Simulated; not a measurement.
# ZnGeN2 (Pna2_1): band gap by G0W0 on LDA

Wanted: the gap of ZnGeN2 (Pna2_1) with a many-body correction, and the time that it takes.

Calculated with an electronic-structure code; LDA, then G0W0 on it, plane waves, PAW.

This is a report of a sequence of runs, with most program output left out.

In doubt: masses and optical values from hybrid runs of this build are listed as unsure (in some of the runs), which bears on the screening that GW takes from such a start.

## (1) Starting point

Symmetry: Pna2_1, No. 33, orthorhombic system. Conventional cell: a = 5.454 Å, b = 6.441 Å, c = 5.194 Å, α = 90.00°, β = 90.00°, γ = 90.00°. Zn has 4 N at 2.03 to 2.05 Å nearest. Nearest to Ge lie 4 N at 1.86 to 1.87 Å. Nearest to N lie 2 Ge at 1.86 to 1.87 Å and 2 Zn at 2.03 to 2.04 Å. Nearest to N lie 2 Ge at 1.87 Å and 2 Zn at 2.04 to 2.05 Å. Farther neighbours and most contacts between anions are not listed.

Structure file:

```cif
data_structure
_symmetry_space_group_name_H-M 'Pna2_1'
_symmetry_Int_Tables_number 33
_cell_length_a 5.4540
_cell_length_b 6.4410
_cell_length_c 5.1940
_cell_angle_alpha 90.000
_cell_angle_beta 90.000
_cell_angle_gamma 90.000
_cell_volume 182.46
loop_
_atom_site_label
_atom_site_type_symbol
_atom_site_symmetry_multiplicity
_atom_site_Wyckoff_symbol
_atom_site_fract_x
_atom_site_fract_y
_atom_site_fract_z
_atom_site_occupancy
Zn1 Zn 4 a 0.08435 0.62488 0.99947 1
Ge1 Ge 4 a 0.07710 0.12543 0.99979 1
N1 N 4 a 0.06674 0.11095 0.35974 1
N2 N 4 a 0.09677 0.63938 0.39100 1
```

Geometry: measured cell, ions relaxed with LDA. The runs that relaxed it are not among those shown.

The logs state that the PAW files were generated under PBE.

## (2) Bands along the symmetry lines

Levels along a band path and on the mesh show where this functional puts the band edges.

This step: DFT, LDA, plane waves, PAW; PAW set soft_1.

input.yaml reads:

```yaml
crystal:
  lattice:
    - [5.454, 0.0, 0.0]
    - [0.0, 6.441, 0.0]
    - [0.0, 0.0, 5.194]
  atoms:
    - { symbol: Zn, position: [0.0843486068, 0.6248769667, -0.0005275035] }
    - { symbol: Zn, position: [0.9156513932, 0.3751230333, 0.4994724965] }
    - { symbol: Zn, position: [0.4156513932, 0.1248769667, 0.4994724965] }
    - { symbol: Zn, position: [0.5843486068, 0.8751230333, -0.0005275035] }
    - { symbol: Ge, position: [0.0770975227, 0.1254331051, -0.0002109322] }
    - { symbol: Ge, position: [0.9229024773, 0.8745668949, 0.4997890678] }
    - { symbol: Ge, position: [0.4229024773, 0.6254331051, 0.4997890678] }
    - { symbol: Ge, position: [0.5770975227, 0.3745668949, -0.0002109322] }
    - { symbol: "N", position: [0.0667369332, 0.1109544762, 0.3597355491] }
    - { symbol: "N", position: [0.9332630668, 0.8890455238, 0.8597355491] }
    - { symbol: "N", position: [0.4332630668, 0.6109544762, 0.8597355491] }
    - { symbol: "N", position: [0.5667369332, 0.3890455238, 0.3597355491] }
    - { symbol: "N", position: [0.0967660613, 0.6393794508, 0.3910028866] }
    - { symbol: "N", position: [0.9032339387, 0.3606205492, 0.8910028866] }
    - { symbol: "N", position: [0.4032339387, 0.1393794508, 0.8910028866] }
    - { symbol: "N", position: [0.5967660613, 0.8606205492, 0.3910028866] }
kpoints:
  mp_grid: { grid: [4, 4, 4] }
  band_path:
    path:
      - [[0.0, 0.0, 0.0], [0.5, 0.0, 0.0], [0.5, 0.5, 0.0], [0.0, 0.5, 0.0], [0.0, 0.0, 0.0], [0.0, 0.0, 0.5], [0.5, 0.0, 0.5], [0.5, 0.5, 0.5], [0.0, 0.5, 0.5], [0.0, 0.0, 0.5]]
      - [[0.5, 0.0, 0.0], [0.5, 0.0, 0.5]]
      - [[0.0, 0.5, 0.0], [0.0, 0.5, 0.5]]
      - [[0.5, 0.5, 0.0], [0.5, 0.5, 0.5]]
    npoints: 10
hamiltonian:
  xc: lda
  pseudopotentials: { kind: paw, paw: { folder: soft_1 }, xc_functional: pbe }
scf:
  occupations: { method: fermi_dirac, width: 0.02 }
  n_extra_bands: 9
output:
  eigenvalues: true
  write_density: true
  write_potential: true
  elf: true
  volumetric_format: npy
```

Run with:

```bash
$ dft run input.yaml --threads 3 --pin off --max-ram 92160MiB --backend cuda --events-out ev --progress --plain --runs-dir out --devices 1 --max-vram 13GiB
```

Wall time 19 s (1 × NVIDIA H100 80GB HBM3 (shared by 6 runs) with 3 threads of AMD EPYC 7R13 (Zen 3), shared host); peak memory 1.1 GiB; 39 s of CPU time.

This step gave:

* filled bands: 72
* gap: 1.838 eV
* valence top at: Γ
* conduction bottom at: Γ
* least direct gap: 1.838 eV

Over mesh and path the gap is 1.838 eV, direct, at k = Γ.

Electronic bands along the path, in eV, zero at the top of the highest nominally filled band:

```
    point  band 69  band 70  band 71  band 72  band 73  band 74  band 75  band 76
        Γ    -0.52    -0.09    -0.07     0.00     1.84     4.10     4.87     5.14
  halfway    -0.90    -0.54    -0.22    -0.19     2.84     4.69     4.77     5.17
        X    -0.56    -0.56    -0.29    -0.29     4.06     4.06     4.66     4.66
  halfway    -0.66    -0.66    -0.51    -0.51     4.37     4.37     4.90     4.90
        S    -0.75    -0.75    -0.73    -0.73     4.68     4.68     5.10     5.10
  halfway    -0.71    -0.71    -0.31    -0.31     4.04     4.04     5.19     5.19
        Y    -0.64    -0.64    -0.41    -0.41     3.82     3.82     5.08     5.08
  halfway    -0.85    -0.61    -0.21    -0.11     2.63     4.56     4.98     5.23
        Γ    -0.52    -0.09    -0.07     0.00     1.84     4.10     4.87     5.14
  halfway    -0.54    -0.51    -0.21    -0.12     2.95     4.03     4.12     4.86
        Z    -0.45    -0.45    -0.37    -0.37     3.92     3.92     4.23     4.23
  halfway    -0.90    -0.90    -0.58    -0.58     4.39     4.39     4.40     4.40
        U    -0.77    -0.77    -0.77    -0.77     4.20     4.20     4.20     4.20
  halfway    -0.98    -0.98    -0.80    -0.80     4.36     4.36     4.56     4.56
        R    -1.00    -1.00    -0.84    -0.84     4.76     4.76     5.03     5.03
  halfway    -0.83    -0.83    -0.62    -0.62     4.54     4.54     5.09     5.09
        T    -0.94    -0.94    -0.52    -0.52     4.75     4.75     5.16     5.16
  halfway    -0.68    -0.68    -0.44    -0.44     4.32     4.32     4.71     4.71
        Z    -0.45    -0.45    -0.37    -0.37     3.92     3.92     4.23     4.23
jump to X    -0.56    -0.56    -0.29    -0.29     4.06     4.06     4.66     4.66
  halfway    -0.66    -0.66    -0.49    -0.49     4.03     4.03     4.36     4.36
        U    -0.77    -0.77    -0.77    -0.77     4.20     4.20     4.20     4.20
jump to Y    -0.64    -0.64    -0.41    -0.41     3.82     3.82     5.08     5.08
  halfway    -0.69    -0.69    -0.61    -0.61     4.12     4.12     5.40     5.40
        T    -0.94    -0.94    -0.52    -0.52     4.75     4.75     5.16     5.16
jump to S    -0.75    -0.75    -0.73    -0.73     4.68     4.68     5.10     5.10
```

Electrostatic potential energy in the ac plane at fractional y = 0.111, with atoms of Zn and Ge and N within 0.2 Å of it. With pseudopotentials it is smooth inside the atoms' cores, unlike the true potential.

Ten even steps from '0' (-45 eV) to '9' (14 eV), each cell a mean:
```
565663149999985
555762038999997
878985469999999
999998899999999
999997679999999
999962026999999
989840004899999
436850005999998
103885348999996
214898889999997
667999999999999
667899999999998
555699999999986
665687789999985
```
Columns run along a (5.5 Å; values clipped at the 3rd and 97th percentile), rows up along c (5.2 Å). Atoms in or near the plane, at fractional coordinates: Zn at (0.42, 0.50), Ge at (0.08, 0.00), N at (0.07, 0.36), N at (0.40, 0.89).

ELF in the ac plane at fractional y = 0.111, with atoms of Zn and Ge and N within 0.2 Å of it. It is the smooth field of the valence electrons, not physical close to the nuclei.

Values, 14 rows by 15 columns, each cell a mean:
```
0.17 0.15 0.20 0.49 0.77 0.66 0.54 0.77 0.69 0.32 0.09 0.05 0.12 0.24 0.30
0.30 0.28 0.32 0.53 0.76 0.55 0.36 0.71 0.69 0.30 0.07 0.04 0.09 0.19 0.29
0.25 0.25 0.25 0.43 0.70 0.77 0.76 0.79 0.60 0.23 0.05 0.03 0.06 0.12 0.20
0.10 0.10 0.11 0.23 0.46 0.60 0.63 0.55 0.36 0.13 0.04 0.02 0.04 0.06 0.09
0.06 0.06 0.07 0.12 0.18 0.19 0.17 0.17 0.17 0.11 0.04 0.03 0.04 0.05 0.06
0.24 0.26 0.22 0.15 0.14 0.07 0.03 0.07 0.16 0.15 0.07 0.04 0.06 0.11 0.17
0.64 0.67 0.60 0.28 0.11 0.01 0.00 0.01 0.13 0.16 0.09 0.05 0.11 0.28 0.52
0.71 0.65 0.80 0.52 0.15 0.03 0.00 0.03 0.13 0.14 0.08 0.05 0.17 0.50 0.76
0.43 0.22 0.72 0.70 0.24 0.13 0.10 0.13 0.15 0.12 0.06 0.04 0.19 0.58 0.79
0.60 0.47 0.74 0.69 0.30 0.15 0.16 0.14 0.11 0.08 0.04 0.03 0.16 0.52 0.76
0.78 0.78 0.73 0.50 0.20 0.08 0.08 0.07 0.06 0.04 0.03 0.03 0.10 0.36 0.65
0.52 0.52 0.46 0.30 0.15 0.11 0.12 0.11 0.08 0.05 0.03 0.03 0.07 0.23 0.42
0.24 0.19 0.25 0.30 0.34 0.44 0.50 0.43 0.27 0.13 0.06 0.04 0.09 0.21 0.32
0.15 0.30 0.17 0.37 0.64 0.76 0.78 0.76 0.54 0.24 0.09 0.05 0.11 0.24 0.30
```
Columns run along a (5.5 Å), rows up along c (5.2 Å). Atoms in or near the plane, at fractional coordinates: Zn at (0.42, 0.50), Ge at (0.08, 0.00), N at (0.07, 0.36), N at (0.40, 0.89).

## (3) G0W0 on the 4×2×4 mesh

G0W0 replaces the xc potential by a self-energy built once from the orbitals of the start. Levels are corrected in the window of bands that the input names, at points of the mesh.

This step: G0W0 on LDA, plane waves, PAW; PAW set soft_1.

input.yaml, the sections that differ from step 2:

```yaml
kpoints:
  mp_grid: { grid: [4, 2, 4] }
scf:
  occupations: { method: fixed }
gw:
  n_empty_bands: 1000
  ecut_chi: 180.0
  qp_bands: [v4, c4]
  qp_kpoints: band_edges
  screening: { model: contour_deformation }
# crystal, hamiltonian: as in step 2
# output: removed
```

The job ended after 3.5 min (1 × NVIDIA H100 80GB HBM3 (shared by 6 runs) with 3 threads; peak memory 5.1 GiB; 6.2 min of CPU time).

Numbers from this step:

```yaml
bands_summed: 1072
rpa_eps_infinity_on_this_mesh_eigenvalues: 6.201, 6.266, 6.621
plane_waves_in_the_screening_matrix: 979
q_points_in_the_mesh: 32
g0w0_gap_over_the_corrected_points: 3.056 eV
k_of_the_valence_top: 0, 0, 0
k_of_the_conduction_bottom: 0, 0, 0
starting_gap_on_the_mesh: 1.837 eV
z_at_the_valence_top: 0.7653
z_at_the_conduction_bottom: 0.7988
least_direct_g0w0_gap_over_the_corrected_points: 3.056 eV
```

Over 13 of 18 irreducible mesh points the G0W0 gap is 3.056 eV, direct, at k = Γ. The LDA gap of this run on the mesh is 1.837 eV. The two states that bound the G0W0 gap lie that far apart at the start, so the correction of the gap is 3.056 − 1.837 = +1.219 eV. The start of this run differs from the step before in mesh (4×4×4 and 4×2×4).

Labels follow the order of the start: v1 is the top filled band, c1 the lowest empty one; levels that stay degenerate share a row, the window can cut a multiplet, doubted levels are not marked in this list, bands outside the window were not corrected, and the list may be a part of the corrected levels. Levels before and after the correction, in eV, zero at the valence-band top of each column:

|  | conduction bottom | valence top |
| --- | --- | --- |
| Kohn-Sham | 1.84 | 0.00 |
| G0W0 | 3.06 | 0.00 |

```
           level  occupation  energy (eV)
Kohn-Sham   Γ v4           2       -0.525
Kohn-Sham   Γ v3           2       -0.095
Kohn-Sham   Γ v2           2       -0.067
Kohn-Sham   Γ v1           2        0.000
Kohn-Sham   Γ c1           0        1.837
Kohn-Sham   Γ c2           0        4.100
Kohn-Sham   Γ c3           0        4.868
Kohn-Sham   Γ c4           0        5.141
     G0W0   Γ v4           2       -0.646
     G0W0   Γ v3           2       -0.091
     G0W0   Γ v2           2       -0.087
     G0W0   Γ v1           2        0.000
     G0W0   Γ c1           0        3.056
     G0W0   Γ c2           0        5.569
     G0W0   Γ c3           0        6.197
     G0W0   Γ c4           0        6.657
```

The parts of the quasiparticle energy for the two states that bound the G0W0 gap, in eV on the run's own scale (QP = start + Σx + Σc − Vxc, with Σc at the quasiparticle energy):

| edge | k | band | start | Σx | Σc | Vxc | Z | QP |
| --- | --- | --- | --- | --- | --- | --- | --- | --- |
| valence top | Γ | 72 | 9.339 | −25.897 | 3.206 | −22.096 | 0.765 | 8.745 |
| conduction bottom | Γ | 73 | 11.176 | −11.859 | −3.946 | −16.430 | 0.799 | 11.802 |

## (4) Spin-orbit coupling

This run has two-component orbitals with spin-orbit coupling.

This step: DFT, LDA with spin-orbit coupling, plane waves, PAW; PAW set soft_1.

input.yaml, as its differences from that of step 3:

```diff
@@ -23,13 +23,24 @@
 kpoints:
-  mp_grid: { grid: [4, 2, 4] }
+  mp_grid: { grid: [4, 4, 4] }
+  band_path:
+    path:
+      - [0.0, 0.0, 0.0]
+      - [0.5, 0.0, 0.0]
+      - [0.5, 0.5, 0.0]
+      - [0.0, 0.5, 0.0]
+      - [0.0, 0.0, 0.5]
+      - [0.5, 0.0, 0.5]
+      - [0.5, 0.5, 0.5]
+      - [0.0, 0.5, 0.5]
+    npoints: 1
 hamiltonian:
   xc: lda
-  pseudopotentials: { kind: paw, paw: { folder: soft_1 }, xc_functional: pbe }
+  pseudopotentials: { kind: paw_fr, paw: { folder: soft_1 }, xc_functional: pbe }
 scf:
   occupations: { method: fixed }
-gw:
-  n_empty_bands: 1000
-  ecut_chi: 180.0
-  qp_bands: [v4, c4]
-  qp_kpoints: band_edges
-  screening: { model: contour_deformation }
+  n_extra_bands: 18
+magnetization:
+  noncollinear: true
+  spin_orbit: true
+output:
+  eigenvalues: true
```

It took 19 s on 1 × NVIDIA H100 80GB HBM3 (shared by 6 runs) with 3 threads; peak memory 1.2 GiB; 38 s of CPU time.

This step gave:

- gap: 1.837 eV
- valence top at: Γ
- conduction bottom at: Γ
- least direct gap: 1.837 eV

Over mesh and listed points the gap is 1.837 eV, direct, at k = Γ. LDA+SOC against LDA: 1.837 − 1.838 = −0.001 eV, with the same mesh, set of files (read in its fully relativistic form for the spin-orbit run) and cutoff, and both edges at the same k points. The spin-orbit run sees mesh and listed points alone, so its gap is an upper bound: the coupling can move an edge off these points, the more so as this crystal has no centre of inversion, and the change over the zone, its sign included where it is small, is not known.

## (5) Side by side

Each gap is the least one over the points named; times are wall times on shared hosts, not benchmarks. A G0W0 time includes the run's own self-consistent start. Runs with listed points see these and the mesh alone, so an edge that moves elsewhere is missed. Rows marked * are further runs, not shown as steps, whose inputs differ from the G0W0 step on the same start in the columns given; solver thresholds can differ too.

```
    level   mesh       files, cutoff     bands summed, screening                            points  gap (eV)  valence top  conduction bottom  least direct gap (eV)     time
      LDA  4×4×4  soft_1 PAW, 420 eV                           -                     mesh and path     1.838            Γ                  Γ                  1.838     19 s
  LDA+SOC  4×4×4  soft_1 PAW, 420 eV                           -            mesh and listed points     1.837            Γ                  Γ                  1.837     19 s
G0W0@LDA*  4×2×4  soft_1 PAW, 420 eV                  236, 54 eV  13 of 18 irreducible mesh points     3.007            Γ                  Γ                  3.007     24 s
G0W0@LDA*  4×2×4  soft_1 PAW, 420 eV                 537, 108 eV  13 of 18 irreducible mesh points     3.068            Γ                  Γ                  3.068     42 s
 G0W0@LDA  4×2×4  soft_1 PAW, 420 eV                1072, 180 eV  13 of 18 irreducible mesh points     3.056            Γ                  Γ                  3.056  3.5 min
G0W0@LDA*  2×2×2  soft_1 PAW, 420 eV                 537, 108 eV     all 8 irreducible mesh points     2.990            Γ                  Γ                  2.990     12 s
G0W0@LDA*  4×2×4  soft_1 PAW, 420 eV  1072, 180 eV, plasmon pole  13 of 18 irreducible mesh points     3.043            Γ                  Γ                  3.043  3.7 min
```

## (6) Summary of results

- LDA gap over mesh and path: 1.838 eV, direct, at k = Γ
- G0W0@LDA gap over 13 of 18 irreducible mesh points: 3.056 eV, direct, at k = Γ
- LDA+SOC gap over mesh and listed points: 1.837 eV
- GW settings: 4×2×4 mesh, 1000 empty bands, screening to 180 eV, PAW set soft_1 files
- known limits: finite bands, screening cutoff and k mesh; no spin-orbit coupling in G0W0; d shells not analysed

In words: Over 13 of 18 irreducible mesh points the G0W0 gap is 3.056 eV, direct, at k = Γ. The LDA gap of this run on the mesh is 1.837 eV. The two states that bound the G0W0 gap lie that far apart at the start, so the correction of the gap is 3.056 − 1.837 = +1.219 eV. The valence state moves by 8.745 − 9.339 = −0.594 eV and the conduction state by 11.802 − 11.176 = +0.626 eV, on the run's own scale; with 236 bands the edge states move by −0.078 and +1.093 eV, so the split between the edges depends on the bands and cutoff. Both edges that LDA shows over mesh and path lie at k points where levels were corrected. Levels at other points were not corrected, so a lower G0W0 gap elsewhere in the zone is not ruled out. From 236 bands and 54 eV to 1072 bands and 180 eV the gap moves by 3.056 − 3.007 = +0.049 eV (rung by rung 3.007, 3.068, 3.056 eV); bands and screening cutoff rise together, so their parts are not told apart. The gap turns back along the series (3.007, 3.068, 3.056 eV), so no line is drawn and the limit is not known. With the 2×2×2 mesh in place of the 4×2×4 mesh and all else as in the G0W0@LDA row with 537 bands, the gap differs by 2.990 − 3.068 = −0.078 eV, and that of the start by 1.833 − 1.837 = −0.004 eV. With the plasmon pole model in place of the contour deformation model and all else as in the G0W0@LDA row with 1072 bands, the gap differs by 3.043 − 3.056 = −0.013 eV. G0W0 on other starts in this series, not shown as steps and not all at these settings: 3.630 eV on HSE06 (4×2×4, soft_1 PAW, 1072 bands, 180 eV). LDA+SOC against LDA: 1.837 − 1.838 = −0.001 eV, with the same mesh, set of files (read in its fully relativistic form for the spin-orbit run) and cutoff, and both edges at the same k points. The spin-orbit run sees mesh and listed points alone, so its gap is an upper bound: the coupling can move an edge off these points, the more so as this crystal has no centre of inversion, and the change over the zone, its sign included where it is small, is not known. What spin-orbit coupling does to the G0W0 levels was not computed, so no sum with the G0W0 gap is formed. The G0W0 runs are scalar-relativistic. One-shot GW is known to converge slowly in bands for compounds with shallow d shells. The cell holds Zn; the filling of the d shell and its place against the gap were not analysed here. G0W0@LDA runs of this series with other atomic data on the same mesh, not shown as steps, give 3.084 eV (hard PAW, 870 eV, 1571 bands, screening to 234 eV); where bands and cutoffs differ too, the part of the files is not isolated.

[Paths, hosts, dates, memory and timing lines, banners, echoed tables and standing remarks are left out of the program output.]

[Logs are printed without paths, hosts, clocks, repeated set-up lines and the standing remarks that a program may print on its own settings, such as how far it seeks lower states.]

[Runs of the session that timed out or met a known fault of the program may be left out.]

[Cells called generated may have been cut or substituted from an entry of the Crystallography Open Database or the Materials Project.]

[Hosts, paths, dates, database ids (printed as entryN), source tags and the programs' standing remarks are cut or masked in the printed files.]

[Where an RPA ε∞ is given, it is that of the G0W0 mesh and is not shown converged in it. Names of k-points follow the symmetry that the program found, which can be lower than the space group named. Band edges on a path are those of the sampled points; other points can move an edge, and change direct to indirect where valleys lie close.]

[Hybrid gaps are those of their k-mesh and are not shown converged in it.]
